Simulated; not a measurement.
The system is EuGa4, space group I4/mmm.

It takes space group I4/mmm (No. 139, tetragonal). The conventional cell has a = 4.420 Å, b = 4.420 Å, c = 10.720 Å, α = 90.00°, β = 90.00°, γ = 90.00°. Nearest to Eu lie 16 Ga at 3.38 to 3.47 Å. Nearest to Ga lie 8 Ga at 2.61 to 3.13 Å and 4 Eu at 3.47 Å. Nearest to Ga lie 5 Ga at 2.57 to 2.61 Å and 4 Eu at 3.38 Å. Farther neighbours are not listed.

```xyz
5
Lattice="-2.2100 2.2100 5.3600 2.2100 -2.2100 5.3600 2.2100 2.2100 -5.3600" Properties=species:S:1:pos:R:3 pbc="T T T"
Eu    0.0000    0.0000    0.0000
Ga    0.0000    2.2100    2.6800
Ga    2.2100    0.0000    2.6800
Ga    0.0000    0.0000    4.0736
Ga    0.0000    0.0000    6.6464
```

Method: PBE with U = 6 eV on Eu f; plane-wave spin-polarised DFT, collinear, default PAW files, self-consistent single point. Run with cutoff 420 eV, 14×14×14 k-mesh, Fermi-Dirac occupations, smearing width 0.15 eV, search for lower states off, initial order ferro +, supercell matrix ([1, 0, 0], [0, 1, 0], [0, 0, 1]), start orbitals atoms, starting moments 7 0 0 0 0 μB. The run is spin-polarised. Functional: PBE with U = 6 eV on Eu f. The cell is a database entry; whether it is the phase that this substance takes at low temperature was not checked, so the results belong to this structure alone. The program's own search for lower states was off in the run that this rests on. The 4f shell is half filled, so it carries no orbital moment to first order.

The database entry behind the starting cell differs from later determinations by our own check (about 0.5 % long), so it need not match the best structure at ambient conditions.

Give the site moment at this level of theory.

By Hund's rule a half-filled 4f shell holds seven parallel spins, so Eu carries about 7 μB. The site moments add up to 6.90 μB, near the cell's 7.03 μB; the rest lies between the atoms. Symmetry leaves 3 kinds of site among the 5 atoms, and equivalent atoms carry values of equal size. Of the site moment by atom, the largest in size is 6.95 μB, on Eu1.

Site moment by atom:

```csv
atom,site moment (μB)
Eu1,6.95
Ga2,-0.01
Ga3,-0.01
Ga4,-0.01
Ga5,-0.01
```

Cost of the run (SCF, PBE+U, spin-polarised, EuGa4, 5 atoms, k-mesh 14×14×14, cutoff 420 eV): 82 s of wall time on 4 threads of Arm Neoverse V2, shared host.

[Logs and program files are shortened in this print: banners, set-up blocks, solver, clock and traceback lines can be left out without a mark of their own.]

[Logs are printed without paths, hosts, clocks, repeated set-up lines and the standing remarks that a program may print on its own settings, such as how far it seeks lower states.]

[Hosts, paths, dates, database ids (printed as entryN), source tags and the programs' standing remarks are cut or masked in the printed files.]

[Where a cell is said to come from a database of computed structures, the database is the Materials Project.]
